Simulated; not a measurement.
# AlAu (Pm-3m): phonons and vibrational spectra

Aim: the phonons of AlAu (Pm-3m) at a cell relaxed beforehand at this level. After the zone centre comes a 4×4×4 q mesh on a 12×12×12 k mesh.

Method: DFT LDA, scalar-relativistic, plane waves, norm-conserving pseudopotentials.

## Step 1: Starting point

Symmetry: Pm-3m, No. 221, cubic system. Conventional cell: a = 3.147 Å, b = 3.147 Å, c = 3.147 Å, α = 90.00°, β = 90.00°, γ = 90.00°. Al has 8 Au at 2.73 Å nearest. Nearest to Au lie 8 Al at 2.73 Å. Farther neighbours are not listed.

## Step 2: Linear response at the zone centre

The cell comes from relaxations at this level that are not shown. The zone centre comes first: it holds the modes that light can see, as far as symmetry allows. No field response is asked, since the mesh shows no gap.

File input.yaml:

```yaml
crystal:
  lattice:
    - [3.1472634365, 0.0, 0.0]
    - [0.0, 3.1472634365, 0.0]
    - [0.0, 0.0, 3.1472634365]
  atoms:
    - { symbol: Al, position: [0.0, 0.0, 0.0] }
    - { symbol: Au, position: [0.5, 0.5, 0.5] }
kpoints:
  mp_grid: { grid: [12, 12, 12] }
hamiltonian:
  xc: lda
  pseudopotentials: { kind: nc }
scf:
  occupations: { method: methfessel_paxton, width: 0.15 }
output:
  eigenvalues: true
phonons:
  method: dfpt
```

Command:

```
> dft run input.yaml --threads 4 --pin off --max-ram 7168MiB --backend cpu --events-out ev --progress --plain --runs-dir out
```

Log:

```text
Engine: dft, aarch64-unknown-linux-gnu
Pseudopotentials: kind: nc
Pseudopotential: Al, nc, valence charge 3, recommended cutoff 598.650497 eV (normal), Al.nc.paw (PseudoDojo's, or run here from an input of PseudoDojo's: the run reads no file of this project's for it)
Pseudopotential: Au, nc, valence charge 19, recommended cutoff 1034.032677 eV (normal), Au.nc.paw (PseudoDojo's, or run here from an input of PseudoDojo's: the run reads no file of this project's for it)
Functional definition: SPW92
  exchange = slater_x
  correlation = pw_c
Crystal: 2 atoms, lattice volume = 31.174 Å³
Basis set: ecut = 1034.032677 eV, 2373 PW (Γ), exchange–correlation on 72×72×72 points (8 copies of the dense FFT grid, shifted against one another)
Bands: 15, of which v1, the nominal top of the filled ones, is band 11 counted from 1 (10 counted from 0)
Symmetry: 48 space group operations
k-points: 196 of 1728 (irreducible under 8 space group operations, time reversal used)
Non-local potential: Al, projectors of the file, l = 0: 2, l = 1: 2, l = 2: 2
Non-local potential: Au, projectors of the file, l = 0: 2, l = 1: 2, l = 2: 2, l = 3: 1
Initial density: superposition of atomic densities (chi_scale 0.1, normalization cell, long waves kept (reshape's long-wave potential 0.00 eV rms))
Initial wavefunctions: pseudopotential atomic-orbital guess
Functional: x = slater, c = lda
SCF iter   1: F=—  HF=-4081.408630 eV  |F-HF|=—  |Δ(HF+E_count)|=         —  Δρ=1.17e-1  dr2=5.10e0  ethr=3.10e-3  ⟨swp⟩=7.2  Hψ=19035  notcnv=0
preconditioner: auto → none  [metal: Δε(μ)=0.020 eV  Ē_g=9.695 eV  σ=0.150 eV  W_gap=0.11  n_scr=6 (ndim 8)  ℏωp=24.9 eV  f_vac=0.000  D(μ)=0.73/eV (n_scr^D=6)  sad-step TF]
SCF iter   2: F=—  HF=-4080.165336 eV  |F-HF|=—  |Δ(HF+E_count)|=    1.24e0  S|Δr|=    0.00e0  Δρ=3.29e-2  dr2=2.96e-1  ethr=3.10e-3  ⟨swp⟩=4.4  Hψ=8087  notcnv=0  defer=10
SCF iter   3: F=—  HF=-4080.080705 eV  |F-HF|=—  |Δ(HF+E_count)|=   8.46e-2  S|Δr|=    0.00e0  Δρ=9.07e-3  dr2=1.83e-2  ethr=1.35e-3  ⟨swp⟩=2.0  Hψ=4597  notcnv=0  defer=10
SCF iter   4: F=—  HF=-4080.075357 eV  |F-HF|=—  |Δ(HF+E_count)|=   5.35e-3  S|Δr|=    0.00e0  Δρ=1.00e-3  dr2=1.37e-4  ethr=8.31e-5  ⟨swp⟩=2.2  Hψ=4416  notcnv=0  defer=8
SCF iter   5: F=—  HF=-4080.075341 eV  |F-HF|=—  |Δ(HF+E_count)|=   1.55e-5  S|Δr|=    0.00e0  Δρ=1.02e-4  dr2=2.44e-6  ethr=6.21e-7  ⟨swp⟩=2.2  Hψ=5657  notcnv=0  defer=8
SCF iter   6: F=—  HF=-4080.075339 eV  |F-HF|=—  |Δ(HF+E_count)|=   1.72e-6  S|Δr|=    0.00e0  Δρ=3.05e-5  dr2=1.22e-7  ethr=1.11e-8  ⟨swp⟩=2.8  Hψ=4995  notcnv=0  defer=8
SCF iter   7: F=—  HF=-4080.075339 eV  |F-HF|=—  |Δ(HF+E_count)|=   2.69e-8  S|Δr|=    0.00e0  Δρ=4.68e-6  dr2=7.57e-9  ethr=5.56e-10  ⟨swp⟩=2.1  Hψ=4337  notcnv=0  defer=8
SCF iter   8: F=—  HF=-4080.075339 eV  |F-HF|=—  |Δ(HF+E_count)|=   1.71e-9  S|Δr|=    0.00e0  Δρ=7.14e-7  dr2=1.92e-10  ethr=3.44e-11  ⟨swp⟩=2.3  Hψ=4502  notcnv=0  defer=8
SCF iter   9: F=-4080.075339 eV  HF=-4080.075339 eV  |F-HF|=9.09e-13  |Δ(HF+E_count)|=  3.59e-11  S|Δr|=    0.00e0  Δρ=4.42e-8  dr2=7.73e-13  ethr=1.00e-12  ⟨swp⟩=12.2  Hψ=21903  notcnv=0
SCF 1 converged in 9 iterations: F = -4080.075339 eV  dr2 = 7.73e-13
DFPT response loops at Γ: preconditioner auto → Kerker (q_TF=auto, 2.574 Å⁻¹) (partly filled bands, converged f_vac=0.002); β = 1.00, the filter's whole step (`scf.mixing.beta` (0.50) is not read by the response loops under this deck's `scf.mixing.preconditioner`; to damp them name `kerker` or `kerker_dos`, under which they read `scf.mixing.beta`, and type it under 1.00, their step now; both keys bind the ground state too); Broyden in place of MSR1
SCF converged after 9 iterations
Stability not checked: this state was not tested for a lower state beside it, because cold or Methfessel-Paxton smearing, or corrected tetrahedra, fill the levels in a way that the test cannot read (fill_not_monotonic; see scf.lower_state_search)
Free energy (F): -4080.075339 eV
Harris-Foulkes:  -4080.075339 eV  (|F-HF|=9.09e-13)
Internal energy: -4080.075713 eV  (E = F + TS)
E sigma→0 (E₀):  -4080.075433 eV
Entropy (-TS):   0.000373 eV (0.187 meV/atom)
Fermi energy:    16.453250 eV
--- Per-component energies (eV) ---
  E_band       = -284.917033
  E_kinetic    = 1178.123037
  E_local      = -3013.042576  (includes V_loc(G=0)·N_el)
  E_nonlocal   = 72.992884
  E_hartree    = 1007.955721
  E_xc         = -715.396332
  E_vxc        = -538.901862  (∫ρ·V_xc dr)
  E_ewald      = -2610.708446
  E_smearing   = 0.000373  (= −TS)
  E_closure    = -0.000000  (closes the sum)
  Σ components = -4080.075339   (vs F -4080.075339, Δ=0.00e0)
--- Band table (eV; the first three rows and the last of 196) ---
  k-point 0: bands = [... 7 lower, 11.4687, 11.4687, 11.4687, 19.2442, 19.2442, 19.2442, 23.6888, 24.0568]
  k-point 1: bands = [... 7 lower, 11.3881, 11.3881, 11.4773, 18.3772, 19.4344, 19.4344, 23.8890, 23.9096]
  k-point 2: bands = [... 7 lower, 11.1806, 11.1806, 11.5010, 16.7787, 19.9707, 19.9707, 23.5207, 24.0655]
  k-point 195: bands = [... 7 lower, 12.4781, 12.4781, 16.0712, 17.1571, 17.1571, 17.1571, 18.7690, 20.3177]
--- Phonons (Γ-DFPT): 2 representative perturbations + reference, on 196 of 1728 k-points (Σ response iterations 7) ---
  k mesh reduced under 8 symmetry operations, with k and −k counted as one. Each operation leaves every solved perturbation unchanged. A smaller set is not used because it would not reduce the number of displacements times k-points to solve
  ASR residual: 3.131e-5 → 0.000e0 eV/Å²; symmetrization residual: 8.935e-6 eV/Å²
  ASR residual per site (eV/Å²): 6.55e-6 3.13e-5
  Γ frequencies (cm⁻¹): 0.00 0.00 0.00 159.48 159.48 159.48
  non-analytic LO–TO correction: not included (Born effective charges unavailable; polar crystals: no LO–TO splitting at Γ)
```

Wall time 28 s (4 threads of Arm Neoverse V1, shared host); peak memory 0.99 GiB.

In the SCF lines HF is the Harris–Foulkes energy and dr2 the Hartree energy of the density residual, in eV; the loop may stop once dr2 is under the threshold and the program's other checks hold. Hψ counts applications of the Hamiltonian.

Numbers from this step:

| Property | Result |
| --- | --- |
| volume per atom | 15.59 Å³ |
| gap on the k-mesh | 0 eV |
| sum-rule residual before enforcement | 3.13e-5 eV/Å² |
| point group | m-3m |
| highest optical mode at the zone centre (no LO-TO term) | 159.5 cm⁻¹ |
| lowest optical zone-centre mode | 159.5 cm⁻¹ |

Patterns of degenerate modes are one choice out of their space. Modes at Γ, with each element's share of the kinetic energy:

```csv
mode,frequency (cm⁻¹),symmetry,Al %,Au %
1,0.0,acoustic,12,88
2,0.0,acoustic,12,88
3,0.0,acoustic,12,88
4,159.5,T1u,88,12
5,159.5,T1u,88,12
6,159.5,T1u,88,12
```

Displacements in mode 4 (159.5 cm⁻¹), the largest set to 1:
```
Al1  0.00  1.00  0.00
Au2  0.00 -0.14  0.00
```

Before it was imposed, the acoustic sum rule was missed by 3.1e-5 eV/Å². Small misses are needed for a sound result but don't prove that mesh and cutoff are converged. The lowest optical mode is real, 159 cm⁻¹.

## Step 3: The dispersion

Stability and thermal properties need the whole zone. Linear response on a 4×4×4 q mesh gives force constants as far as a supercell of that size would.

Changes to input.yaml since step 2:

```diff
@@ -19 +19,8 @@
   method: dfpt
+  qmesh: [4, 4, 4]
+  temperatures: { t_max: 1000, t_step: 50 }
+  qpath:
+    path:
+      - [[0.0, 0.0, 0.0], [0.0, 0.5, 0.0], [0.5, 0.5, 0.0], [0.0, 0.0, 0.0], [0.5, 0.5, 0.5], [0.0, 0.5, 0.0]]
+      - [[0.5, 0.5, 0.5], [0.5, 0.5, 0.0]]
+    npoints: 10
```

Log:

```text
[...]
Crystal: 2 atoms, lattice volume = 31.174 Å³
Basis set: ecut = 1034.032677 eV, 2373 PW (Γ), exchange–correlation on 72×72×72 points (8 copies of the dense FFT grid, shifted against one another)
Bands: 15, of which v1, the nominal top of the filled ones, is band 11 counted from 1 (10 counted from 0)
[... 1 set-up line as in the run before ...]
k-points: 84 of 1728
[...]
SCF iter   1: F=—  HF=-4081.408588 eV  |F-HF|=—  |Δ(HF+E_count)|=         —  Δρ=1.17e-1  dr2=5.10e0  ethr=3.10e-3  ⟨swp⟩=7.2  Hψ=8164  notcnv=0
[...]
SCF iter   9: F=-4080.075339 eV  HF=-4080.075339 eV  |F-HF|=1.82e-12  |Δ(HF+E_count)|=  2.68e-11  S|Δr|=    0.00e0  Δρ=4.65e-8  dr2=9.43e-13  ethr=1.00e-12  ⟨swp⟩=12.3  Hψ=9367  notcnv=0
SCF 1 converged in 9 iterations: F = -4080.075339 eV  dr2 = 9.43e-13
[...]
iter 1 solved again at ethr=1.49e-7 eV; its pass at ethr=3.10e-3 eV (dr2=3.28e-5 eV) is discarded
SCF iter   1: F=—  HF=-4080.075340 eV  |F-HF|=—  |Δ(HF+E_count)|=         —  Δρ=2.21e-6  dr2=1.14e-9  ethr=1.49e-7  ⟨swp⟩=5.3  Hψ=13686  notcnv=0
eigensolver tolerance schedule: the retry pair's looser diagonalisation over-reported the residual by 28892.58 of it (diagonalisation noise at an unbounded share of the residual, at the tolerance the schedule requests for it); recorded, not acted on — ethr = c·dr2/N_el stays at c = 1.0e-1
[...]
SCF iter   2: F=—  HF=-4080.075339 eV  |F-HF|=—  |Δ(HF+E_count)|=   5.73e-7  S|Δr|=    0.00e0  Δρ=2.63e-6  dr2=2.04e-9  ethr=5.17e-12  ⟨swp⟩=4.5  Hψ=3950  notcnv=0
[...]
SCF iter   7: F=-4080.075339 eV  HF=-4080.075339 eV  |F-HF|=5.46e-12  |Δ(HF+E_count)|=  6.82e-12  S|Δr|=    0.00e0  Δρ=1.62e-7  dr2=5.99e-12  ethr=1.00e-12  ⟨swp⟩=2.1  Hψ=3433  notcnv=0
SCF 2 converged in 7 iterations: F = -4080.075339 eV  dr2 = 5.99e-12
phonons: the bands overlap, so this run is a metal and interpolates without the dipole-dipole term. If the crystal is really an insulator or semiconductor, its LO-TO splitting is missing
NSCF: frozen V_eff on 84 k-points
WARN: eigensolver did not converge (k=79): 1 band(s) unlocked after 2 eigensolves, warm-restarted (20 sweeps on the last) at ethr=1.05e-12 eV (storage-precision floor; scheduled 1.00e-12 eV) (lowest unlocked band 14, counted from 0; max residual 1.59e-5 eV among the unlocked bands, 1.59e-5 eV over every band; other slots of this pass that fall short are told together in one closing line; warning suppressed until the next SCF loop or pass starts)
[...]
DFPT response loops at q = (0, 0, 0) (fractional): preconditioner auto → Kerker (q_TF=auto, 2.574 Å⁻¹) (partly filled bands, converged f_vac=0.002); β = 1.00, the filter's whole step (`scf.mixing.beta` (0.50) is not read by the response loops under this deck's `scf.mixing.preconditioner`; to damp them name `kerker` or `kerker_dos`, under which they read `scf.mixing.beta`, and type it under 1.00, their step now; both keys bind the ground state too); Broyden in place of MSR1
[...]
SCF converged after 9 iterations
[...]
Free energy (F): -4080.075339 eV
[...]
Internal energy: -4080.075713 eV  (E = F + TS)
E sigma→0 (E₀):  -4080.075433 eV
Entropy (-TS):   0.000373 eV (0.187 meV/atom)
Fermi energy:    16.453250 eV
[...]
--- Band table (eV; the first three rows and the last of 84) ---
  k-point 0: bands = [... 7 lower, 11.4687, 11.4687, 11.4687, 19.2442, 19.2442, 19.2442, 23.6888, 24.0568]
  k-point 1: bands = [... 7 lower, 11.3881, 11.3881, 11.4773, 18.3772, 19.4344, 19.4344, 23.8890, 23.9096]
  k-point 2: bands = [... 7 lower, 11.1806, 11.1806, 11.5010, 16.7787, 19.9707, 19.9707, 23.5207, 24.0655]
  k-point 83: bands = [... 7 lower, 12.4781, 12.4781, 16.0712, 17.1571, 17.1571, 17.1571, 18.7690, 20.3177]
--- Phonons (Γ-DFPT): 2 representative perturbations + reference (Σ response iterations 5) ---
  ASR residual: 2.231e-5 → 0.000e0 eV/Å²; symmetrization residual: 1.027e-5 eV/Å²
  ASR residual per site (eV/Å²): 7.48e-6 2.23e-5
  Γ frequencies (cm⁻¹): 0.00 0.00 0.00 159.48 159.48 159.48
--- Phonons (arbitrary-q DFPT): 10 irreducible q on the 4×4×4 mesh ---
  q = [0.0000, 0.0000, 0.0000] (star 1, of the zone-centre solve; hermiticity 9.25e-6, symmetrization 1.96e-14): -0.00 0.00 0.00 159.48 159.48 159.48
  q = [0.0000, 0.0000, 0.2500] (star 6, 4 solved perturbations in 1848 linear systems a pass and spin channel, the states on 588 of 1728 k-point pairs; hermiticity 3.13e-7, symmetrization 1.04e-12, the responses' own estimated error 1.2e-4 eV/Å²): 20.34 20.34 68.10 175.96 175.96 231.95
[...]
q = [0.0000, 0.2500, -0.5000] (star 12, 6 solved perturbations on 588 of 1728 k-point pairs; hermiticity 1.91e-6, symmetrization 8.23e-14, the responses' own estimated error 1.1e-4 eV/Å²): 18.02 51.26 53.94 177.62 221.26 266.50
[...]
sum rule: each row above includes the acoustic sum rule's correction from the zone centre's row sums; it moved no ω² by more than (0.27 cm⁻¹)²
  mesh force constants: q→R imaginary residual 4.54e-18; ASR residual 2.231e-5 → 0.000e0 eV/Å²; symmetrization residual 4.441e-15 eV/Å²
  interpolated dispersion: 62 rows × 6 modes
  density of states and harmonic sums: on the 20×20×20 q-mesh, interpolated from the force constants of a 4×4×4 supercell (no non-analytic term)
  largest difference from the sums on the solved wave vectors: F 3.96e-2 eV, S 4.79e-5 and C_V 8.80e-6 eV/K
  zero-point energy: 0.047117 eV/cell   skipped modes (ω ≤ 0): 104, of them read as no rigid motion or as one in doubt: 101 (2.791e-1 modes/cell left out, lowest -46.70 cm⁻¹)   left out of the sums: 4.66e-2 of the cell's modes: C_V's classical limit lies that fraction below 3 k_B per atom; for a crystal, a wire or a layer, F and S can be off by more, and a phonons.interpolated_qmesh denser along its periods is the remedy for the sampling
```

The job ended after 7.3 min (4 threads; peak memory 3.3 GiB; 28 min of CPU time).

Numbers from this step:

```
sum-rule residual before enforcement                    : 2.23e-5 eV/Å²
lowest frequency on the path                            : -46.70 cm⁻¹
highest frequency on the path or at a solved wavevector : 286.8 cm⁻¹
lowest mode on the q mesh (acoustic modes at Γ apart)   : -46.7 cm⁻¹
```

Frequencies (cm⁻¹) solved at each irreducible wavevector; negative means imaginary. Frequencies by wavevector, by row:

```csv
q in reciprocal lattice units,star,mode 1,mode 2,mode 3,mode 4,mode 5,mode 6
0 0 0,1,0,0,0,159.5,159.5,159.5
0 0 0.25,6,20.3,20.3,68.1,176,176,231.9
0 0 -0.5,3,30.4,30.4,86.2,183.9,183.9,286.8
0 0.25 0.25,12,-6,20.8,70.8,177.8,209.8,249.2
0 0.25 -0.5,12,18,51.3,53.9,177.6,221.3,266.5
0 -0.5 -0.5,3,-46.7,-46.7,-42.1,168.3,243.3,243.3
0.25 0.25 0.25,8,40.5,40.5,52.2,208.2,208.2,240.1
0.25 0.25 -0.5,12,33.5,37.7,54.2,206.8,214.4,249.7
0.25 -0.5 -0.5,6,30.9,30.9,57.4,201.4,235.2,235.2
-0.5 -0.5 -0.5,1,66.3,66.3,66.3,218.9,218.9,218.9
```

Interpolated from a 4×4×4 q mesh. Phonon branches along the path, in cm⁻¹:

```csv
point,branch 1,branch 2,branch 3,branch 4,branch 5,branch 6
Γ,0,0,0,160,160,160
halfway,20,20,68,176,176,232
X,30,30,86,184,184,287
halfway,18,51,54,178,221,266
M,-47,-47,-42,168,243,243
halfway,-6,21,71,178,210,249
Γ,0,0,0,160,160,160
halfway,40,40,52,208,208,240
R,66,66,66,219,219,219
halfway,34,38,54,207,214,250
X,30,30,86,184,184,287
jump to R,66,66,66,219,219,219
halfway,31,31,57,201,235,235
M,-47,-47,-42,168,243,243
```

The phonon branches as a text plot (rows in cm⁻¹):

```
    280 |      *****                                   ***
    266 |     *     *                                **
    252 |    *       **  *****                      *
    238 |   *        ******   *        ****       **         ****
    224 |           *      **        **    *********      ***
    210 |          *         * *        ***       ****     **
    196 |  *      *           *     *  *             ***     *
    183 |   ********       ******    **                 **    **
    169 |***        *******    *** **                           *
    155 |*                       **
    141 |
    127 |
    113 |
     99 |
     85 |     ****                                      **
     71 |   **    **       ****              *****     *  **
     58 |          *      *    *    *****  ***  ***** *    ***
     44 |  *      * *           *       *****     ******    *
     30 | *  ******* *   *       * *   *           ***  **   **
     16 |****              ******    **
      2 |*           *           ****
    -12 |           *     ********
    -26 |            **  **                                   **
    -40 |             ****                                     **
         Γ      X      M          Γ            R        X|R     M
```

Tetrahedra on a 20×20×20 mesh, mean over bins of 5 cm-1. Interpolated from a 4×4×4 q mesh. Table of phonon density of states by wavenumber; read off at these points:

```csv
wavenumber (cm⁻¹),phonon density of states (1/cm⁻¹/cell)
-48,6.0e-5
-32,0.00594
-18,0.00538
2,0.00975
18,0.0288
32,0.0649
48,0.0343
52,0.0417
62,0.0383
82,0.00369
98,0
112,0
128,0
142,0
158,2.0e-5
178,0.0386
182,0.053
192,0.0325
208,0.0276
222,0.0328
238,0.0291
258,0.0219
272,0.00815
288,2.6e-4
```

The partial phonon density of states has structure finer than the step of the table below, so its rows give means over 10 cm⁻¹, whole bins alone (the curve runs from -55.7 to 304 cm⁻¹). Peaks (cm⁻¹: height): Al 182.2: 0.0485, 204.9: 0.0307, 250.2: 0.0313; Au 30.4: 0.0624.

Phonopy on the run's constants, 17x17x17 mesh, Gaussian sigma 2.6 cm-1. Interpolated from a 4×4×4 q mesh. Table of partial phonon density of states by wavenumber; means over each step; values in 1/cm⁻¹/cell:

```csv
wavenumber (cm⁻¹),Al,Au
-50,4.4e-5,3.5e-4
-40,3.6e-4,0.00372
-30,4.4e-4,0.00598
-20,5.5e-4,0.00722
-10,7.7e-4,0.00770
0,3.9e-4,0.00476
10,9.8e-4,0.0120
20,0.00214,0.0364
30,0.00284,0.0578
40,0.00220,0.0460
50,0.00131,0.0377
60,9.4e-4,0.0364
70,5.9e-4,0.0239
80,1.4e-4,0.00584
90,5.3e-6,4.9e-4
100,0,0
110,0,0
120,0,0
130,0,0
140,0,0
150,7.8e-6,1.1e-6
160,0.00142,1.6e-4
170,0.0125,6.0e-4
180,0.0414,0.00110
190,0.0349,0.00124
200,0.0272,0.00137
210,0.0260,0.00156
220,0.0278,0.00188
230,0.0271,0.00200
240,0.0274,0.00192
250,0.0282,0.00119
260,0.0174,4.9e-4
270,0.00957,1.5e-4
280,0.00481,3.3e-5
290,5.6e-4,7.0e-7
```

Second derivatives of the energy by pair, one row for each kind of neighbour of each atom listed. Each entry sums the pair over the periodic images of the supercell that the q mesh stands for, and in a polar crystal it holds the long-range dipole part too. Force constants by pair, by row:

```csv
atom,neighbour,distance (Å),third of the trace (eV/Å²),along the pair's line (eV/Å²)
Al1,itself,0,4.519,–
Al1,Au,2.726,-0.3184,-1.552
Al1,Al,3.147,-0.1198,-0.7222
Al1,Al,4.451,-0.0731,-0.2547
Al1,Au,5.219,0.0175,0.0467
Al1,Al,5.451,-0.0676,-0.2182
Al1,Al,6.295,-0.0275,-0.0539
Al1,Au,6.859,-0.0029,-0.022
Al1,Al,7.037,-0.0053,8.00e-4
Au2,itself,0,2.8,–
Au2,Al,2.726,-0.3184,-1.552
Au2,Au,3.147,-0.092,-0.8613
Au2,Au,4.451,0.0017,-0.0033
Au2,Al,5.219,0.0175,0.0467
Au2,Au,5.451,-0.0216,0.0181
Au2,Au,6.295,-0.1179,-0.3685
Au2,Al,6.859,-0.0029,-0.022
Au2,Au,7.037,0.007,0.0323
```

Symmetry leaves 10 wavevectors to solve. The lowest mode among them, the acoustic zeros apart, lies at q = (0, -0.5, -0.5) and is imaginary, 46.7i cm⁻¹, so the energy falls along it.

## Step 4: Results

| Quantity | Value |
| --- | --- |
| space group (within 0.01 Å) | Pm-3m |
| volume per atom | 15.6 Å³ |
| electronic character | no gap on this mesh |
| highest optical mode at the zone centre (no LO-TO term) | 159 cm⁻¹ |
| lowest optical zone-centre mode | 159 cm⁻¹ |
| lowest mode on the q mesh (acoustic modes at Γ apart) | -46.7 cm⁻¹ |
| highest frequency on the path or at a solved wavevector | 287 cm⁻¹ |
| imaginary modes on the 4×4×4 q mesh | yes |

In words: Modes are clearly imaginary (beyond 10i cm⁻¹) at 1 of the 10 irreducible wavevectors, most at q = (0, -0.5, -0.5) (46.7i cm⁻¹), so this structure is not a minimum of the energy. The optical modes at Γ form one degenerate level at 159 cm⁻¹. The highest mode in this list at Γ, 159.5 cm⁻¹, is mostly motion of Al (88 % of the kinetic energy). With no gap, or one that is small against the smearing, the frequencies hang on the k mesh and the smearing, most of all near Kohn anomalies. Spin-orbit coupling is left out, which can matter for the heavy elements here. A phonon run warned that its eigensolver left some bands unconverged in a pass. These are harmonic frequencies at zero temperature: anharmonic shifts, linewidths and thermal expansion are left out.

[Logs are printed without paths, hosts, clocks, repeated set-up lines and the standing remarks that a program may print on its own settings, such as how far it seeks lower states.]

[Hosts, paths, dates, database ids (printed as entryN), source tags and the programs' standing remarks are cut or masked in the printed files.]
